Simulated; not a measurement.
The system is CrBr2, space group C2/m.

It takes space group C2/m (No. 12, monoclinic). The conventional cell has a = 7.489 Å, b = 3.662 Å, c = 6.507 Å, α = 90.00°, β = 96.41°, γ = 90.00°. Nearest to Cr lie 6 Br at 2.55 to 3.20 Å. Nearest to Br lie 3 Cr at 2.55 to 3.20 Å. Farther neighbours and most contacts between anions are not listed.

```xyz
3
Lattice="3.7447 -1.8311 0.0000 3.7447 1.8311 0.0000 -0.7268 0.0000 6.4659" Properties=species:S:1:pos:R:3 pbc="T T T"
Cr    0.0000    0.0000    0.0000
Br    4.6669    0.0000    1.5080
Br    2.0956    0.0000    4.9579
```

Level of theory: PBEsol with U = 3.5 eV on Cr d; plane-wave spin-polarised DFT, collinear, default PAW files, self-consistent single point. Settings: cutoff 420 eV, 10×10×6 k-mesh, Fermi-Dirac occupations, smearing width 0.05 eV, search for lower states off, initial order ferro +, supercell matrix ([1, 0, 0], [0, 1, 0], [0, 0, 1]), start orbitals matrices of the lowest run, starting moments 3 0 0 μB. The run is spin-polarised. Functional: PBEsol with U = 3.5 eV on Cr d. The cell is a computed entry of a database, at its computed volume; whether it is the phase that this substance takes at low temperature was not checked, so the results belong to this structure alone. The program's own search for lower states was off in the run that this rests on.

Question: What does the calculation give for the site moment?

The site moments add up to 3.48 μB, near the cell's 4.00 μB; the rest lies between the atoms. Symmetry leaves 2 kinds of site among the 3 atoms, and equivalent atoms carry values of equal size. Of the site moment by atom, the largest in size is 3.59 μB, on Cr1.

Site moment by atom:

```
atom  site moment (μB)
 Cr1              3.59
 Br2             -0.06
 Br3             -0.06
```

The run (SCF, PBEsol+U, spin-polarised, CrBr2, 3 atoms, k-mesh 10×10×6, cutoff 420 eV) took 6.2 s on 4 threads of Intel Xeon 6975P-C (Granite Rapids), shared host.

[Logs and program files are shortened in this print: banners, set-up blocks, solver, clock and traceback lines can be left out without a mark of their own.]

[Logs are printed without paths, hosts, clocks, repeated set-up lines and the standing remarks that a program may print on its own settings, such as how far it seeks lower states.]

[Hosts, paths, dates, database ids (printed as entryN), source tags and the programs' standing remarks are cut or masked in the printed files.]

[Where a cell is said to come from a database of computed structures, the database is the Materials Project.]
